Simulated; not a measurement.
## Ru (P6_3/mmc, 2 atoms in the cell): in-plane stress against strain, fitted and tested on a withheld row

System: Ru (P6_3/mmc, 2 atoms in the cell), 2 Ru in the cell. From the study “Ru (P6_3/mmc, 2 atoms in the cell) under biaxial strain in the (0001) plane, that of a and b”.

Method: DFT LDA, scalar-relativistic, plane waves, PAW; PAW set soft_1. Settings shared by all rows: cutoff 420 eV. The PAW files were made for PBE; the program adapts parts of them to the functional of the run, but their partial waves stay those of PBE, an approximation that was not tested in this session. Only the zone centre was solved, so an instability at another wavevector cannot show here.

Stress is positive in compression; energies are extrapolated to zero smearing, and E0 is that at rest; the edges not held and the atoms are relaxed in each cell; all runs use 18×18×12 k points and Methfessel-Paxton smearing of 0.2 eV.

Results; the value marked ? is withheld:

```csv
strain (%),in-plane stress (GPa)
-4,?
-3,27.14
-2,17.01
-1,8.02
0,0.00
1,-7.09
2,-13.28
3,-18.69
4,-23.45
```

**Question.** Choose a law, fit it, and give the withheld in-plane stress (strain = -4 %).

**Law.** Hooke's law makes the stress proportional to the strain at first, and higher-order elasticity bends the line, so a cubic is fitted; stress is positive in compression. In symbols, σ = c0 + c1 x + c2 x² + c3 x³, x in %, with in-plane stress in GPa.

**Fit.** Least squares on 8 rows gives c0 = -0.0027489, c1 = -7.5217, c2 = 0.46861 and c3 = -0.013283.

```csv
strain (%),computed,fit,computed − fit
-3,27.14,27.138,0.002
-2,17.01,17.021,-0.011
-1,8.02,8.001,0.019
0,0.00,-0.003,0.003
1,-7.09,-7.069,-0.021
2,-13.28,-13.278,-0.002
3,-18.69,-18.709,0.019
4,-23.45,-23.442,-0.008
```

The slope at zero strain gives a biaxial modulus of −100 c1 = 752 GPa in the (0001) plane, that of a and b.

**Prediction.** At strain = -4 % the law predicts 38.432 GPa. The computed value is 38.61 GPa, 0.178 above the prediction (0.5 % of it). The row lies beyond the fitted rows, so this is an extrapolation. The miss is 14 times the rms residual of the fit, 0.013.

Measured cost of this study's runs, whether or not they are used above (LDA, Ru, 2 atoms, cutoff 420 eV), all on 4 threads of Arm Neoverse V2, shared host:

| run | k-mesh | runs | wall time |
| --- | --- | --- | --- |
| cell relaxation | 9×9×6 | 1 | 1.7 s |
| cell relaxation | 18×18×10 | 1 | 5.2 s |
| cell relaxation | 18×18×12 | 9 | 5 to 9.8 s each |
| DFPT phonons | 18×18×12 | 9 | 19 to 22 s each |

[Logs are printed without paths, hosts, clocks, repeated set-up lines and the standing remarks that a program may print on its own settings, such as how far it seeks lower states.]

[Hosts, paths, dates, database ids (printed as entryN), source tags and the programs' standing remarks are cut or masked in the printed files.]
